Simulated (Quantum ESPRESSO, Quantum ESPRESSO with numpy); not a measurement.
# RbCl: deformation potentials from strained cells, part 2 of 2

What does a small strain do to the gap and valleys of RbCl? The cell was relaxed beforehand at this level; its volume lies 11.1 % under that of the starting entry.

Quantum ESPRESSO 7.5; DFT LDA, scalar-relativistic, plane waves, PseudoDojo stringent norm-conserving pseudopotentials.

So far. Step 6 (Ground state of the strained cell: uniform, -1 %): The run ends at a pressure of 0.88 GPa. Step 8 (Ground state of the strained cell: along z, +1 %): The run ends at a pressure of -0.26 GPa.

### 10. Ground state of the strained cell: along z, -1 %

The opposite sign, so that central differences cancel the even orders.

The cell differs from the one that the last finished run ended in (c 3.823 → 3.747 Å).

scf.in reads:

```
 &control
    calculation='scf',
    prefix='x',
    outdir='./tmp',
    pseudo_dir='./pseudo',
    tprnfor=.true.,
    tstress=.true.,
 /
 &system
    ibrav=0,
    nat=2,
    ntyp=2,
    ecutwfc=56.0,
    occupations='fixed',
    nbnd=10,
 /
 &electrons
    conv_thr=1.0d-10,
    mixing_beta=0.7,
    electron_maxstep=100,
 /
ATOMIC_SPECIES
 Rb     85.4678  Rb.upf
 Cl     35.4500  Cl.upf
CELL_PARAMETERS angstrom
     3.784861856    0.000000000    0.000000000
     0.000000000    3.784861856    0.000000000
     0.000000000    0.000000000    3.747013237
ATOMIC_POSITIONS crystal
 Rb     0.000000000   0.000000000   0.000000000
 Cl     0.500000000   0.500000000   0.500000000
K_POINTS automatic
 4 4 4 0 0 0
```

Started as:

```sh
$ OMP_NUM_THREADS=1 mpirun -n 4 pw.x -nk 4 -in scf.in > scf.out
```

What it wrote:

```text
[banner, memory and clock lines left out]
Program PWSCF v.7.5

     Message from routine setup:
     using ibrav=0 with symmetry is DISCOURAGED, use correct ibrav instead

     G-vector sticks info

     bravais-lattice index     =            0
     lattice parameter (alat)  =       7.1524  a.u.
     unit-cell volume          =     362.2279 (a.u.)^3
     number of atoms/cell      =            2
     number of atomic types    =            2
     number of electrons       =        16.00
[...]
atom    2 type  2   force =     0.00000000    0.00000000    0.00000000

     Total force =     0.000000     Total SCF correction =     0.000000

     Computing stress (Cartesian axis) and pressure

          total   stress  (Ry/bohr**3)                   (kbar)     P=        2.78
   0.00000992   0.00000000   0.00000000            1.46        0.00        0.00
   0.00000000   0.00000992   0.00000000            0.00        1.46        0.00
   0.00000000   0.00000000   0.00003686            0.00        0.00        5.42

     XML data file, charge density, pseudopotentials, collected wavefunctions
[key lines of the parts left out:]
!    total energy              =     -87.30475463 Ry
convergence has been achieved in   9 iterations
```

Elapsed: 2.5 s, on 4 MPI ranks of Arm Neoverse V2, shared host; peak memory 0.3 GiB.

The run ends at a pressure of 0.28 GPa.

### 11. Strained cell: along z, -1 %

bands.in reads:

```
 &control
  verbosity = 'high'
    calculation='bands',
    prefix='x',
    outdir='./tmp',
    pseudo_dir='./pseudo',
 /
 &system
  nbnd = 14
    ibrav=0,
    nat=2,
    ntyp=2,
    ecutwfc=56.0,
    occupations='fixed',
 /
 &electrons
  diago_full_acc = .true.
  diago_thr_init = 1.0d-9
    conv_thr=1.0d-10,
    mixing_beta=0.7,
    electron_maxstep=100,
 /
ATOMIC_SPECIES
 Rb     85.4678  Rb.upf
 Cl     35.4500  Cl.upf
CELL_PARAMETERS angstrom
     3.784861856    0.000000000    0.000000000
     0.000000000    3.784861856    0.000000000
     0.000000000    0.000000000    3.747013237
ATOMIC_POSITIONS crystal
 Rb     0.000000000   0.000000000   0.000000000
 Cl     0.500000000   0.500000000   0.500000000
K_POINTS crystal
 4
   0.000000000  0.000000000  0.000000000 1
   0.000000000  0.500000000  0.500000000 1
   0.500000000  0.000000000  0.500000000 1
   0.500000000  0.500000000  0.000000000 1
```

Started as:

```sh
$ OMP_NUM_THREADS=1 mpirun -n 4 pw.x -nk 4 -in bands.in > bands.out
```

What it wrote:

```text
[banner, memory and clock lines left out]
Program PWSCF v.7.5

     Atomic positions and unit cell read from directory:
     ./tmp/x.save/

     Message from routine setup:
     using ibrav=0 with symmetry is DISCOURAGED, use correct ibrav instead

     G-vector sticks info

     bravais-lattice index     =            0
     lattice parameter (alat)  =       7.1524  a.u.
     unit-cell volume          =     362.2279 (a.u.)^3
     number of atoms/cell      =            2
     number of atomic types    =            2
     number of electrons       =        16.00
[...]
8.6906   9.3048   9.3514  14.6992  14.8111  14.8111

          k = 0.0000 0.5000 0.5051 (  2556 PWs)   bands (ev):

   -20.6470  -8.7241  -5.3373  -5.2980  -4.4347   2.5897   2.6173   3.5232
     9.4935  10.3120  12.2452  12.2858  16.1696  16.1941

          k = 0.5000 0.0000 0.5051 (  2556 PWs)   bands (ev):

   -20.6470  -8.7241  -5.3373  -5.2980  -4.4347   2.5897   2.6173   3.5232
     9.4935  10.3120  12.2452  12.2858  16.1696  16.1941

          k = 0.5000 0.5000 0.0000 (  2560 PWs)   bands (ev):

   -20.6530  -8.7373  -5.3102  -5.3102  -4.4226   2.6123   2.6123   3.5709
     9.4751  10.4085  12.3860  12.3860  16.1220  16.1220

     XML data file, pseudopotentials, collected wavefunctions
```

Wall time 0.98 s (4 MPI ranks); peak memory 0.3 GiB; 3.6 s of CPU time.

From the highest filled level of the list; bands 1 to 8 are filled. Levels at the listed points:

```
 k1   k2   k3  band 6 (eV)  band 7 (eV)  band 8 (eV)  band 9 (eV)  band 10 (eV)  band 11 (eV)
  0    0    0      -0.1185      -0.1185      -0.0687         5.12         5.734          5.78
  0  0.5  0.5      -0.9812      -0.9536      -0.0477        5.923         6.741         8.674
0.5    0  0.5      -0.9812      -0.9536      -0.0477        5.923         6.741         8.674
0.5  0.5    0      -0.9586      -0.9586            0        5.904         6.838         8.815
```

### 12. Ground state of the strained cell: shear along [111], +1 %

A shear along [111] gives the trigonal potential and C44.

The cell differs from the one that the last finished run ended in (c 3.747 → 3.785 Å, α 90.0 → 88.8°, β 90.0 → 88.8°, γ 90.0 → 88.8°).

scf.in, as its differences from that of step 10:

```diff
@@ -25,5 +25,5 @@
 CELL_PARAMETERS angstrom
-     3.784861856    0.000000000    0.000000000
-     0.000000000    3.784861856    0.000000000
-     0.000000000    0.000000000    3.747013237
+     3.784861856    0.037848619    0.037848619
+     0.037848619    3.784861856    0.037848619
+     0.037848619    0.037848619    3.784861856
 ATOMIC_POSITIONS crystal
```

Started as:

```sh
$ OMP_NUM_THREADS=1 mpirun -n 4 pw.x -nk 4 -in scf.in > scf.out
```

What it wrote:

```text
[banner, memory and clock lines left out]
Program PWSCF v.7.5

     Message from routine setup:
     using ibrav=0 with symmetry is DISCOURAGED, use correct ibrav instead

     G-vector sticks info

     bravais-lattice index     =            0
     lattice parameter (alat)  =       7.1531  a.u.
     unit-cell volume          =     365.7777 (a.u.)^3
     number of atoms/cell      =            2
     number of atomic types    =            2
     number of electrons       =        16.00
[...]
atom    2 type  2   force =    -0.00000000    0.00000000   -0.00000000

     Total force =     0.000000     Total SCF correction =     0.000000

     Computing stress (Cartesian axis) and pressure

          total   stress  (Ry/bohr**3)                   (kbar)     P=        0.52
   0.00000351  -0.00001564  -0.00001564            0.52       -2.30       -2.30
  -0.00001564   0.00000351  -0.00001564           -2.30        0.52       -2.30
  -0.00001564  -0.00001564   0.00000351           -2.30       -2.30        0.52

     XML data file, charge density, pseudopotentials, collected wavefunctions
[key lines of the parts left out:]
!    total energy              =     -87.30465059 Ry
convergence has been achieved in   9 iterations
```

The job ended after 2.1 s (4 MPI ranks; peak memory 0.3 GiB; 8.1 s of CPU time).

The run ends at a pressure of 0.05 GPa.

### 13. Strained cell: shear along [111], +1 %

bands.in, as its differences from that of step 11:

```diff
@@ -26,5 +26,5 @@
 CELL_PARAMETERS angstrom
-     3.784861856    0.000000000    0.000000000
-     0.000000000    3.784861856    0.000000000
-     0.000000000    0.000000000    3.747013237
+     3.784861856    0.037848619    0.037848619
+     0.037848619    3.784861856    0.037848619
+     0.037848619    0.037848619    3.784861856
 ATOMIC_POSITIONS crystal
```

Started as:

```sh
$ OMP_NUM_THREADS=1 mpirun -n 4 pw.x -nk 4 -in bands.in > bands.out
```

What it wrote:

```text
[banner, memory and clock lines left out]
Program PWSCF v.7.5

     Atomic positions and unit cell read from directory:
     ./tmp/x.save/

     Message from routine setup:
     using ibrav=0 with symmetry is DISCOURAGED, use correct ibrav instead

     G-vector sticks info

     bravais-lattice index     =            0
     lattice parameter (alat)  =       7.1531  a.u.
     unit-cell volume          =     365.7777 (a.u.)^3
     number of atoms/cell      =            2
     number of atomic types    =            2
     number of electrons       =        16.00
[...]
8.5433   9.2503   9.2503  14.5454  14.5454  14.8277

          k =-0.0099 0.4952 0.4952 (  2578 PWs)   bands (ev):

   -20.7556  -8.8116  -5.4119  -5.3949  -4.5458   2.4951   2.5433   3.4446
     9.3822  10.2393  12.2041  12.2207  15.8806  16.0541

          k = 0.4952-0.0099 0.4952 (  2578 PWs)   bands (ev):

   -20.7556  -8.8116  -5.4119  -5.3949  -4.5458   2.4951   2.5433   3.4446
     9.3822  10.2393  12.2041  12.2207  15.8806  16.0541

          k = 0.4952 0.4952-0.0099 (  2578 PWs)   bands (ev):

   -20.7556  -8.8116  -5.4119  -5.3949  -4.5458   2.4951   2.5433   3.4446
     9.3822  10.2393  12.2041  12.2207  15.8806  16.0541

     XML data file, pseudopotentials, collected wavefunctions
```

Run time: 0.97 s. Hardware: 4 MPI ranks; peak memory 0.3 GiB.

From the highest filled level of the list; bands 1 to 8 are filled. Levels at the listed points:

```
 k1   k2   k3  band 6 (eV)  band 7 (eV)  band 8 (eV)  band 9 (eV)  band 10 (eV)  band 11 (eV)
  0    0    0      -0.0743      -0.0718      -0.0718        5.099         5.806         5.806
  0  0.5  0.5      -0.9495      -0.9013            0        5.938         6.795         8.759
0.5    0  0.5      -0.9495      -0.9013            0        5.938         6.795         8.759
0.5  0.5    0      -0.9495      -0.9013            0        5.938         6.795         8.759
```

### 14. Ground state of the strained cell: shear along [111], -1 %

The opposite sign, so that central differences cancel the even orders.

The cell differs from the one that the last finished run ended in (α 88.8 → 91.1°, β 88.8 → 91.1°, γ 88.8 → 91.1°).

scf.in, as its differences from that of step 12:

```diff
@@ -25,5 +25,5 @@
 CELL_PARAMETERS angstrom
-     3.784861856    0.037848619    0.037848619
-     0.037848619    3.784861856    0.037848619
-     0.037848619    0.037848619    3.784861856
+     3.784861856   -0.037848619   -0.037848619
+    -0.037848619    3.784861856   -0.037848619
+    -0.037848619   -0.037848619    3.784861856
 ATOMIC_POSITIONS crystal
```

Started as:

```sh
$ OMP_NUM_THREADS=1 mpirun -n 4 pw.x -nk 4 -in scf.in > scf.out
```

What it wrote:

```text
[banner, memory and clock lines left out]
Program PWSCF v.7.5

     Message from routine setup:
     using ibrav=0 with symmetry is DISCOURAGED, use correct ibrav instead

     G-vector sticks info

     bravais-lattice index     =            0
     lattice parameter (alat)  =       7.1531  a.u.
     unit-cell volume          =     365.7763 (a.u.)^3
     number of atoms/cell      =            2
     number of atomic types    =            2
     number of electrons       =        16.00
[...]
atom    2 type  2   force =     0.00000000    0.00000000    0.00000000

     Total force =     0.000000     Total SCF correction =     0.000000

     Computing stress (Cartesian axis) and pressure

          total   stress  (Ry/bohr**3)                   (kbar)     P=        0.57
   0.00000390   0.00002101   0.00002101            0.57        3.09        3.09
   0.00002101   0.00000390   0.00002101            3.09        0.57        3.09
   0.00002101   0.00002101   0.00000390            3.09        3.09        0.57

     XML data file, charge density, pseudopotentials, collected wavefunctions
[key lines of the parts left out:]
!    total energy              =     -87.30460856 Ry
convergence has been achieved in   9 iterations
```

The job ended after 2.1 s (4 MPI ranks; peak memory 0.3 GiB).

The run ends at a pressure of 0.06 GPa.

### 15. Strained cell: shear along [111], -1 %

bands.in, as its differences from that of step 13:

```diff
@@ -26,5 +26,5 @@
 CELL_PARAMETERS angstrom
-     3.784861856    0.037848619    0.037848619
-     0.037848619    3.784861856    0.037848619
-     0.037848619    0.037848619    3.784861856
+     3.784861856   -0.037848619   -0.037848619
+    -0.037848619    3.784861856   -0.037848619
+    -0.037848619   -0.037848619    3.784861856
 ATOMIC_POSITIONS crystal
```

Started as:

```sh
$ OMP_NUM_THREADS=1 mpirun -n 4 pw.x -nk 4 -in bands.in > bands.out
```

What it wrote:

```text
[banner, memory and clock lines left out]
Program PWSCF v.7.5

     Atomic positions and unit cell read from directory:
     ./tmp/x.save/

     Message from routine setup:
     using ibrav=0 with symmetry is DISCOURAGED, use correct ibrav instead

     G-vector sticks info

     bravais-lattice index     =            0
     lattice parameter (alat)  =       7.1531  a.u.
     unit-cell volume          =     365.7763 (a.u.)^3
     number of atoms/cell      =            2
     number of atomic types    =            2
     number of electrons       =        16.00
[...]
8.5427   9.2504   9.2504  14.4914  14.7116  14.7116

          k = 0.0101 0.5052 0.5052 (  2586 PWs)   bands (ev):

   -20.7554  -8.8116  -5.4108  -5.3960  -4.5457   2.4920   2.5467   3.4450
     9.3833  10.2372  12.1925  12.2338  15.8877  16.0463

          k = 0.5052 0.0101 0.5052 (  2586 PWs)   bands (ev):

   -20.7554  -8.8116  -5.4108  -5.3960  -4.5457   2.4920   2.5467   3.4450
     9.3833  10.2372  12.1925  12.2338  15.8877  16.0463

          k = 0.5052 0.5052 0.0101 (  2586 PWs)   bands (ev):

   -20.7554  -8.8116  -5.4108  -5.3960  -4.5457   2.4920   2.5467   3.4450
     9.3833  10.2372  12.1925  12.2338  15.8877  16.0463

     XML data file, pseudopotentials, collected wavefunctions
```

Elapsed: 0.97 s, on 4 MPI ranks; peak memory 0.3 GiB.

From the highest filled level of the list; bands 1 to 8 are filled. Levels at the listed points:

```
 k1   k2   k3  band 6 (eV)  band 7 (eV)  band 8 (eV)  band 9 (eV)  band 10 (eV)  band 11 (eV)
  0    0    0      -0.0769      -0.0769      -0.0644        5.098         5.805         5.805
  0  0.5  0.5       -0.953      -0.8983            0        5.938         6.792         8.748
0.5    0  0.5       -0.953      -0.8983            0        5.938         6.792         8.748
0.5  0.5    0       -0.953      -0.8983            0        5.938         6.792         8.748
```

### 16. Deformation potentials

Levels of different cells share no zero. Differences between bands need none; single edges are taken against the potential at the nuclei and a deep semicore band.

This step: DFT LDA, scalar-relativistic, plane waves, PseudoDojo stringent norm-conserving pseudopotentials (Quantum ESPRESSO with numpy post-processing).

This step gave:

```
bulk modulus                            : 27.1 GPa
conduction volume potential             : -3.915 eV, from the deepest semicore band
valence volume potential                : 1.541 eV, from the deepest semicore band
C11                                     : 53 GPa
C12                                     : 14 GPa
C44                                     : 13.5 GPa
effective acoustic potentials           : 3.91 eV, electrons, as the scattering model takes them: the volume part, with a shear part where a uniaxial potential or b and d were obtained; below cubic symmetry the r.m.s. over the strain directions that were run, each counted once
volume deformation potential of the gap : -5.456 eV, dE_gap/dlnV
pressure coefficient of the gap         : 201.6 meV/GPa
```

Central differences at +-0.01; hydro per unit volume strain; trig: xy = yz = xz; mean over a degenerate set; potential at the nuclei: smooth potential under a Gaussian of 0.2 Å, mean over atoms; neither reference gives absolute potentials. Deformation, by row:

```
strain        band  point  kx (Å⁻¹)  ky (Å⁻¹)  kz (Å⁻¹)  dE/d(strain), from the electrostatic potential at the nuclei (eV)  the same from the deepest semicore band (eV)  lowest branch less the mean (eV)  highest branch less the mean (eV)
 hydro  conduction      Γ         0         0         0                                                             -4.651                                        -3.915                                 -                                  -
 hydro     valence      M         0     -0.83     -0.83                                                              0.805                                         1.541                                 -                                  -
    zz  conduction      Γ         0         0         0                                                             -4.639                                          -3.9                                 -                                  -
    zz     valence      M         0     -0.83     -0.83                                                              2.355                                         3.094                                 -                                  -
    zz     valence      M     -0.83     -0.83         0                                                             -2.307                                        -1.568                                 -                                  -
  trig  conduction      Γ         0         0         0                                                              0.036                                         0.034                                 -                                  -
  trig     valence      M         0     -0.83     -0.83                                                             -0.011                                        -0.013                                 -                                  -
```

One per cent more volume, by uniform scaling, moves the gap of 5.10 eV by -55 meV.

### 17. What came out

```json
{
 "bulk modulus": "27.1 GPa",
 "conduction volume potential": "-3.915 eV, from the deepest semicore band",
 "valence volume potential": "1.541 eV, from the deepest semicore band",
 "C11": "53 GPa",
 "C12": "14 GPa",
 "C44": "13.5 GPa",
 "effective acoustic potentials": "3.91 eV, electrons, as the scattering model takes them: the volume part, with a shear part where a uniaxial potential or b and d were obtained; below cubic symmetry the r.m.s. over the strain directions that were run, each counted once",
 "volume deformation potential of the gap": "-5.456 eV, dE_gap/dlnV",
 "pressure coefficient of the gap": "201.6 meV/GPa"
}
```

**Reading.** The gap changes by -5.46 eV per unit of uniform volume strain, and by 202 meV per GPa of hydrostatic pressure. Uniform shrinking of the cell opens the gap. Differences between bands need no reference. Shifts of a single edge depend on the reference, and neither one used here is absolute. Spin–orbit coupling is left out, which can shift and split bands of the heavier elements.

[Launcher and loader lines and one remark on files are left out of these logs.]

[Logs are printed without paths, hosts, clocks, repeated set-up lines and the standing remarks that a program may print on its own settings, such as how far it seeks lower states.]

[Hosts, paths, dates, database ids (printed as entryN), source tags and the programs' standing remarks are cut or masked in the printed files.]
